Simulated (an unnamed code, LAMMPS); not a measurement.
# An extra electron or hole in glassy 64SiO2-36Na2O (mol %) (84 atoms)

Does an extra electron or hole in glassy 64SiO2-36Na2O (mol %) (84 atoms) stay spread out, or do the atoms trap it?

Program: the unnamed code. Level of theory: Kohn-Sham DFT, PBE, PAW (set soft_2), plane waves. Results are calculated unless marked as measured.

## Step 1: Starting point

The cell holds 84 atoms: 18 Si, 20 Na and 46 O. Cell: a = 10.365 Å, b = 10.365 Å, c = 10.365 Å, α = 90.0°, β = 90.0°, γ = 90.0°. 84 atoms (18 Si, 20 Na, 46 O) placed at random at 2.46 g/cm³, melted at 4000 K for 10 ps at fixed volume with the Morse and Coulomb pair potential with partial charges (Pedone, Malavasi, Menziani, Cormack and Segre, J. Phys. Chem. B 110, 11780 (2006)). Quenched from 4000 K to 300 K at 10 K/ps and fixed volume, held 10 ps at zero pressure, then minimised at fixed cell.

What the set-up can't give: The quench rate of 10 K/ps far exceeds what a furnace or splat quench reaches, so expect more defects and frozen-in strain than in a real sample. The starting topology of bonds comes from the classical model, and needn't be the one that DFT or experiment would give. The Brillouin zone is sampled at Γ only, in a cell whose shortest periodic width is 10 Å.

## Step 2: Single point at the start

The forces at the start show how far the geometry lies from a minimum of this functional.

Contents of input.yaml:

```yaml
crystal:
  lattice:
    - [10.36549, 0.0, 0.0]
    - [0.0, 10.36549, 0.0]
    - [0.0, 0.0, 10.36549]
  atoms:
    - { symbol: Si, position: [0.32186, 0.65299, 0.01221] }
    - { symbol: Si, position: [0.17531, 0.23239, 0.52618] }
    - { symbol: Si, position: [0.21444, 0.36318, 0.26861] }
    - { symbol: Si, position: [0.48536, 0.25566, 0.53611] }
    - { symbol: Si, position: [0.42283, 0.38436, 0.9142] }
    - { symbol: Si, position: [0.80724, 0.16247, 0.05171] }
    - { symbol: Si, position: [0.55835, 0.50811, 0.67943] }
    - { symbol: Si, position: [0.04186, 0.90959, 0.29065] }
    - { symbol: Si, position: [0.42323, 0.77766, 0.74656] }
    - { symbol: Si, position: [0.17394, 0.39926, 0.77796] }
    - { symbol: Si, position: [0.93437, 0.08222, 0.50966] }
    - { symbol: Si, position: [0.63169, 0.12994, 0.29445] }
    - { symbol: Si, position: [0.9314, 0.904, 0.99705] }
    - { symbol: Si, position: [0.39994, 0.17309, 0.11444] }
    - { symbol: Si, position: [0.65349, 0.83855, 0.36655] }
    - { symbol: Si, position: [0.0092, 0.3685, 0.03656] }
    - { symbol: Si, position: [0.90755, 0.68943, 0.45853] }
    - { symbol: Si, position: [0.56579, 0.65073, 0.15894] }
    - { symbol: Na, position: [0.91386, 0.33663, 0.31742] }
    - { symbol: Na, position: [0.7847, 0.56883, 0.88284] }
    - { symbol: Na, position: [0.39061, 0.89623, 0.23681] }
    - { symbol: Na, position: [0.21165, 0.07761, 0.8423] }
    - { symbol: Na, position: [0.75212, 0.2405, 0.71874] }
    - { symbol: Na, position: [0.42746, 0.60152, 0.41611] }
    - { symbol: Na, position: [0.19587, 0.65745, 0.56913] }
    - { symbol: Na, position: [0.32281, 0.94155, 0.48075] }
    - { symbol: Na, position: [0.07365, 0.88968, 0.68761] }
    - { symbol: Na, position: [0.10026, 0.61479, 0.23319] }
    - { symbol: Na, position: [0.69759, 0.44777, 0.41663] }
    - { symbol: Na, position: [0.64393, 0.98682, 0.61389] }
    - { symbol: Na, position: [0.78911, 0.7944, 0.71187] }
    - { symbol: Na, position: [0.85047, 0.65686, 0.13711] }
    - { symbol: Na, position: [0.64677, 0.8369, 0.95922] }
    - { symbol: Na, position: [0.67328, 0.40663, 0.06681] }
    - { symbol: Na, position: [0.91207, 0.43777, 0.59478] }
    - { symbol: Na, position: [0.05606, 0.686, 0.83945] }
    - { symbol: Na, position: [0.20798, 0.90382, 0.04561] }
    - { symbol: Na, position: [0.54883, 0.09493, 0.85031] }
    - { symbol: O, position: [0.98704, 0.88764, 0.14553] }
    - { symbol: O, position: [0.51566, 0.82281, 0.42526] }
    - { symbol: O, position: [0.52497, 0.43631, 0.81418] }
    - { symbol: O, position: [0.37164, 0.73758, 0.89176] }
    - { symbol: O, position: [0.32853, 0.07458, 0.02893] }
    - { symbol: O, position: [0.17795, 0.67908, 0.0413] }
    - { symbol: O, position: [0.35834, 0.5032, 0.99093] }
    - { symbol: O, position: [0.67552, 0.99422, 0.35484] }
    - { symbol: O, position: [0.94947, 0.22429, 0.06178] }
    - { symbol: O, position: [0.13785, 0.32998, 0.64235] }
    - { symbol: O, position: [0.18932, 0.93627, 0.29257] }
    - { symbol: O, position: [0.1139, 0.38862, 0.15069] }
    - { symbol: O, position: [0.58188, 0.53807, 0.25574] }
    - { symbol: O, position: [0.96251, 0.6904, 0.59908] }
    - { symbol: O, position: [0.64469, 0.77704, 0.22064] }
    - { symbol: O, position: [0.41704, 0.69837, 0.13423] }
    - { symbol: O, position: [0.33208, 0.21687, 0.52217] }
    - { symbol: O, position: [0.86723, 0.99052, 0.60733] }
    - { symbol: O, position: [0.3038, 0.32525, 0.82927] }
    - { symbol: O, position: [0.46665, 0.27903, 0.01657] }
    - { symbol: O, position: [0.04026, 0.95348, 0.90508] }
    - { symbol: O, position: [0.13819, 0.28769, 0.38672] }
    - { symbol: O, position: [0.06924, 0.37697, 0.89238] }
    - { symbol: O, position: [0.89982, 0.5513, 0.39457] }
    - { symbol: O, position: [0.48187, 0.64294, 0.68013] }
    - { symbol: O, position: [0.89537, 0.46463, 0.05642] }
    - { symbol: O, position: [0.56988, 0.22058, 0.40487] }
    - { symbol: O, position: [0.62344, 0.62031, 0.02407] }
    - { symbol: O, position: [0.54395, 0.87098, 0.76758] }
    - { symbol: O, position: [0.76773, 0.76401, 0.43932] }
    - { symbol: O, position: [0.54731, 0.17883, 0.64861] }
    - { symbol: O, position: [0.96043, 0.01803, 0.36827] }
    - { symbol: O, position: [0.31684, 0.26156, 0.21078] }
    - { symbol: O, position: [0.09186, 0.10546, 0.55519] }
    - { symbol: O, position: [0.73754, 0.18854, 0.19572] }
    - { symbol: O, position: [0.00763, 0.77479, 0.36726] }
    - { symbol: O, position: [0.50989, 0.09942, 0.19828] }
    - { symbol: O, position: [0.86914, 0.77828, 0.94022] }
    - { symbol: O, position: [0.30669, 0.83734, 0.66939] }
    - { symbol: O, position: [0.7344, 0.22746, 0.93894] }
    - { symbol: O, position: [0.86923, 0.21935, 0.505] }
    - { symbol: O, position: [0.26186, 0.49125, 0.32873] }
    - { symbol: O, position: [0.20021, 0.54261, 0.75414] }
    - { symbol: O, position: [0.50001, 0.40984, 0.56634] }
    - { symbol: O, position: [0.816, 0.01082, 0.02298] }
    - { symbol: O, position: [0.70687, 0.51868, 0.65953] }
kpoints:
  mp_grid: { grid: [1, 1, 1] }
hamiltonian:
  xc: pbe
scf:
  occupations: { method: gaussian, width: 0.025 }
output:
  forces: true
```

Started as:

```console
> dft run input.yaml --threads 4 --pin off --max-ram 8192MiB --backend cpu --events-out ev --progress --plain --runs-dir out
```

Numbers of over 12 decimals in the logs are rounded to 6 here.

Output:

```text
[...]
Pseudopotentials: kind: paw
Pseudopotential: Si, paw, valence charge 4, recommended cutoff 420 eV (normal), Si.paw
Pseudopotential: Na, paw, valence charge 9, recommended cutoff 420 eV (normal), Na.paw
Pseudopotential: O, paw, valence charge 6, recommended cutoff 420 eV (normal), O.paw
[...]
Crystal: 84 atoms, lattice volume = 1113.703 Å³
Basis set: ecut = 420 eV, 21879 PW (Γ), exchange–correlation on 144×144×144 points (8 copies of the dense FFT grid, shifted against one another)
Bands: 348, of which v1, the nominal top of the filled ones, is band 264 counted from 1 (263 counted from 0)
Symmetry: 1 space group operations
Space group: P1 (ITA 1), of the structure as read, at distance tolerance 1.0e-4 Å
k-points: 1
[...]
Initial density: superposition of atomic densities (neutral atoms: chi_scale 0, normalization atom), corrected by the library's trained network
Initial wavefunctions: pseudopotential atomic-orbital guess
[...]
SCF iter   1: F=—  HF=-67357.394267 eV  |F-HF|=—  |Δ(HF+E_count)|=         —  Δρ=1.85e-3  dr2=4.99e-2  ethr=1.77e-3  ⟨swp⟩=5.0  Hψ=1326  notcnv=0  defer=73
preconditioner: auto → Resta (q_TF=auto, 2.409 Å⁻¹)  ε∞=2.6  [insulator: Δε(μ)=3.264 eV  Ē_g=19.258 eV  σ=0.025 eV  W_gap=1.00  n_scr=250 (ndim 8)  ℏωp=24.6 eV  f_vac=0.141  D(μ)=0.00/eV (n_scr^D=0)  ε∞_Penn≈2.6]
SCF iter   2: F=—  HF=-67357.392200 eV  |F-HF|=—  |Δ(HF+E_count)|=   2.07e-3  Δρ=1.02e-3  dr2=1.17e-2  ethr=9.44e-6  ⟨swp⟩=2.0  Hψ=600  notcnv=0  defer=79
SCF iter   3: F=—  HF=-67357.394242 eV  |F-HF|=—  |Δ(HF+E_count)|=   2.04e-3  Δρ=4.12e-4  dr2=3.08e-3  ethr=2.22e-6  ⟨swp⟩=2.0  Hψ=420  notcnv=0  defer=37
automatic band count: iteration 3 solves 306 bands in place of 348: the levels show a gap, and the empty bands left out lie too high to hold charge; the band table lists the bands solved (type scf.n_extra_bands for more)
SCF iter   4: F=—  HF=-67357.394817 eV  |F-HF|=—  |Δ(HF+E_count)|=   5.75e-4  Δρ=1.37e-4  dr2=2.42e-4  ethr=5.84e-7  ⟨swp⟩=2.0  Hψ=413  notcnv=0  defer=37
SCF iter   5: F=—  HF=-67357.394845 eV  |F-HF|=—  |Δ(HF+E_count)|=   2.74e-5  Δρ=8.77e-5  dr2=7.31e-5  ethr=4.58e-8  ⟨swp⟩=2.0  Hψ=477  notcnv=0  defer=37
SCF iter   6: F=—  HF=-67357.396103 eV  |F-HF|=—  |Δ(HF+E_count)|=   1.26e-3  Δρ=2.82e-5  dr2=8.15e-6  ethr=1.38e-8  ⟨swp⟩=2.0  Hψ=525  notcnv=0  defer=37
SCF iter   7: F=—  HF=-67357.396107 eV  |F-HF|=—  |Δ(HF+E_count)|=   3.79e-6  Δρ=8.46e-6  dr2=7.83e-7  ethr=1.54e-9  ⟨swp⟩=2.0  Hψ=426  notcnv=0  defer=37
SCF iter   8: F=—  HF=-67357.396108 eV  |F-HF|=—  |Δ(HF+E_count)|=   9.72e-7  Δρ=4.54e-6  dr2=1.95e-7  ethr=1.48e-10  ⟨swp⟩=2.0  Hψ=429  notcnv=0  defer=37
SCF iter   9: F=-67357.396108 eV  HF=-67357.396108 eV  |F-HF|=5.91e-9  |Δ(HF+E_count)|=   9.39e-8  Δρ=1.63e-6  dr2=2.62e-8  ethr=1.89e-11  ⟨swp⟩=4.0  Hψ=984  notcnv=0
SCF 1 converged in 9 iterations: F = -67357.396108 eV  dr2 = 2.62e-8
[...]
SCF converged after 9 iterations
Free energy (F): -67357.396108 eV
Harris-Foulkes:  -67357.396108 eV  (|F-HF|=5.91e-9)
Internal energy: -67357.396108 eV  (E = F + TS)
E sigma→0 (E₀):  -67357.396108 eV
Fermi energy:    5.379594 eV
--- Per-component energies (eV) ---
[...]
Σ components = -67357.396108   (vs F -67357.396108, Δ=0.00e0)
--- Forces (eV/Å), atoms counted from 1 ---
  atom   1  Si     1.55783462    -0.89880939    -0.18972247
  atom   2  Si     0.49387158     0.71753387    -0.32419115
  atom   3  Si     0.58259028    -0.67372902    -0.03981043
  atom   4  Si    -0.34068805    -0.03723150     0.25932662
[...]
atom  84  O      2.33933694    -0.02758812     0.05743511
  max |Σ_I F_I| component: 1.01e-4 eV/Å
```

Elapsed: 2.8 s, on 4 threads of AMD EPYC 9R45, shared host; peak memory 1.4 GiB.

The r.m.s. force at the start is 0.91 eV/Å.

## Step 3: Relaxation

The atoms are relaxed in the fixed cell, aiming at the force tolerance of the input.

Contents of input.yaml:

```yaml
crystal:
  lattice:
    - [10.36549, 0.0, 0.0]
    - [0.0, 10.36549, 0.0]
    - [0.0, 0.0, 10.36549]
  atoms:
    [... the 84 atom lines of step 2 ...]
kpoints:
  mp_grid: { grid: [1, 1, 1] }
hamiltonian:
  xc: pbe
scf:
  occupations: { method: gaussian, width: 0.025 }
output:
  forces: true
relax:
  f_tol: 0.05
  max_steps: 120
```

Output:

```text
[...]
Crystal: 84 atoms, lattice volume = 1113.703 Å³
Basis set: ecut = 420 eV, 21879 PW (Γ), exchange–correlation on 144×144×144 points (8 copies of the dense FFT grid, shifted against one another)
Bands: 348, of which v1, the nominal top of the filled ones, is band 264 counted from 1 (263 counted from 0)
Symmetry: 1 space group operations
[...]
k-points: 1
[...]
SCF iter   1: F=—  HF=-67357.394268 eV  |F-HF|=—  |Δ(HF+E_count)|=         —  Δρ=1.85e-3  dr2=4.99e-2  ethr=1.77e-3  ⟨swp⟩=5.0  Hψ=1326  notcnv=0  defer=73
[...]
SCF iter   5: F=—  HF=-67357.396096 eV  |F-HF|=—  |Δ(HF+E_count)|=   6.05e-5  Δρ=8.82e-5  dr2=7.40e-5  ethr=4.60e-8  ⟨swp⟩=2.0  Hψ=477  notcnv=0  defer=79
SCF iter   6: F=-67357.396104 eV  HF=-67357.396103 eV  |F-HF|=1.04e-6  |Δ(HF+E_count)|=   6.99e-6  Δρ=2.78e-5  dr2=8.15e-6  ethr=1.18e-8  ⟨swp⟩=4.0  Hψ=941  notcnv=0
SCF 1 converged in 6 iterations: F = -67357.396104 eV  dr2 = 8.15e-6
[...]
relax step   1: F+E_penalty+E_count = -67357.39610442 eV  Δ(F+E_penalty+E_count) = +0.000e0 eV  max|allowed force component| = 2.847e0 eV/Å  Δτ_max = 0.0000 Å  (6 SCF iters, dr2 threshold 6.25e-5 eV, accepted)
[...]
relax step   2: F+E_penalty+E_count = -67360.04340742 eV  Δ(F+E_penalty+E_count) = -2.647e0 eV  max|allowed force component| = 1.851e0 eV/Å  Δτ_max = 0.1838 Å  (6 SCF iters, dr2 threshold 1.00e-4 eV, accepted)
[...]
relax step   3: F+E_penalty+E_count = -67361.29970525 eV  Δ(F+E_penalty+E_count) = -1.256e0 eV  max|allowed force component| = 7.727e-1 eV/Å  Δτ_max = 0.1954 Å  (6 SCF iters, dr2 threshold 1.00e-4 eV, accepted)
relax step   4: F+E_penalty+E_count = -67361.58571660 eV  Δ(F+E_penalty+E_count) = -2.860e-1 eV  max|allowed force component| = 4.497e-1 eV/Å  Δτ_max = 0.1945 Å  (6 SCF iters, dr2 threshold 1.00e-4 eV, accepted)
relax step   5: F+E_penalty+E_count = -67361.74077156 eV  Δ(F+E_penalty+E_count) = -1.551e-1 eV  max|allowed force component| = 4.403e-1 eV/Å  Δτ_max = 0.1989 Å  (6 SCF iters, dr2 threshold 3.52e-5 eV, accepted)
relax step   6: F+E_penalty+E_count = -67361.83399357 eV  Δ(F+E_penalty+E_count) = -9.322e-2 eV  max|allowed force component| = 3.847e-1 eV/Å  Δτ_max = 0.2000 Å  (6 SCF iters, dr2 threshold 6.56e-5 eV, accepted)
relax step   7: F+E_penalty+E_count = -67361.91797489 eV  Δ(F+E_penalty+E_count) = -8.398e-2 eV  max|allowed force component| = 2.820e-1 eV/Å  Δτ_max = 0.2000 Å  (6 SCF iters, dr2 threshold 1.00e-4 eV, accepted)
relax step   8: F+E_penalty+E_count = -67361.99516202 eV  Δ(F+E_penalty+E_count) = -7.719e-2 eV  max|allowed force component| = 1.142e-1 eV/Å  Δτ_max = 0.1950 Å  (6 SCF iters, dr2 threshold 4.27e-5 eV, accepted)
relax step   9: F+E_penalty+E_count = -67362.07407755 eV  Δ(F+E_penalty+E_count) = -7.892e-2 eV  max|allowed force component| = 1.167e-1 eV/Å  Δτ_max = 0.2000 Å  (10 SCF iters, accepted)
relax step  10: F+E_penalty+E_count = -67362.13544841 eV  Δ(F+E_penalty+E_count) = -6.137e-2 eV  max|allowed force component| = 1.481e-1 eV/Å  Δτ_max = 0.1909 Å  (9 SCF iters, accepted)
relax step  11: F+E_penalty+E_count = -67362.22668265 eV  Δ(F+E_penalty+E_count) = -9.123e-2 eV  max|allowed force component| = 1.810e-1 eV/Å  Δτ_max = 0.1950 Å  (7 SCF iters, dr2 threshold 2.19e-5 eV, accepted)
relax step  12: F+E_penalty+E_count = -67362.32071252 eV  Δ(F+E_penalty+E_count) = -9.403e-2 eV  max|allowed force component| = 8.736e-2 eV/Å  Δτ_max = 0.2000 Å  (7 SCF iters, dr2 threshold 3.28e-5 eV, accepted)
relax step  13: F+E_penalty+E_count = -67362.35372954 eV  Δ(F+E_penalty+E_count) = -3.302e-2 eV  max|allowed force component| = 8.277e-2 eV/Å  Δτ_max = 0.2000 Å  (9 SCF iters, accepted)
relax step  14: F+E_penalty+E_count = -67362.35876887 eV  Δ(F+E_penalty+E_count) = -5.039e-3 eV  max|allowed force component| = 1.133e-1 eV/Å  Δτ_max = 0.1951 Å  (9 SCF iters, accepted)
relax step  15: F+E_penalty+E_count = -67362.37221620 eV  Δ(F+E_penalty+E_count) = -1.345e-2 eV  max|allowed force component| = 3.445e-2 eV/Å  Δτ_max = 0.1083 Å  (6 SCF iters, dr2 threshold 1.15e-5 eV, accepted)
[...]
relax step  16: F+E_penalty+E_count = -67362.37221763 eV  Δ(F+E_penalty+E_count) = -1.426e-6 eV  max|allowed force component| = 3.443e-2 eV/Å  Δτ_max = 0.0000 Å  (4 SCF iters, accepted)
SCF converged after 4 iterations
Free energy (F): -67362.372218 eV
[...]
Internal energy: -67362.372218 eV  (E = F + TS)
E sigma→0 (E₀):  -67362.372218 eV
Fermi energy:    5.324165 eV
[...]
Σ components = -67362.372218   (vs F -67362.372218, Δ=0.00e0)
--- Forces (eV/Å), atoms counted from 1 ---
  atom   1  Si     0.02185291    -0.00195723    -0.00262604
  atom   2  Si     0.00688598     0.00878593     0.00752563
  atom   3  Si    -0.00145545     0.00872694    -0.00684054
  atom   4  Si    -0.00446811    -0.00509546    -0.00023169
[...]
atom  84  O     -0.01562861    -0.01064469     0.00278237
  max |Σ_I F_I| component: 1.40e-4 eV/Å
--- Relaxed structure (16 steps of the walk, 16 accepted, 0 SCFs on fresh bases) ---
  F+E_penalty+E_count = -67362.37221763 eV   max|allowed force component| = 3.443e-2 eV/Å
  atoms:
    - { symbol: Si, position: [0.336143, 0.658435, 0.011409] }
    - { symbol: Si, position: [0.187111, 0.231719, 0.527831] }
    - { symbol: Si, position: [0.225623, 0.367133, 0.273656] }
    - { symbol: Si, position: [0.498360, 0.244227, 0.541137] }
[...]
- { symbol: O, position: [0.713823, 0.527055, 0.662745] }
```

The job ended after 38 s (4 threads; peak memory 1.4 GiB; 2.3 min of CPU time).

The relaxation converged after 16 steps, 4.98 eV below its start, with a largest force component of 0.034 eV/Å.

(Continued in part 2 of 5.)

[Logs are printed without paths, hosts, clocks, repeated set-up lines and the standing remarks that a program may print on its own settings, such as how far it seeks lower states.]

[Hosts, paths, dates, database ids (printed as entryN), source tags and the programs' standing remarks are cut or masked in the printed files.]
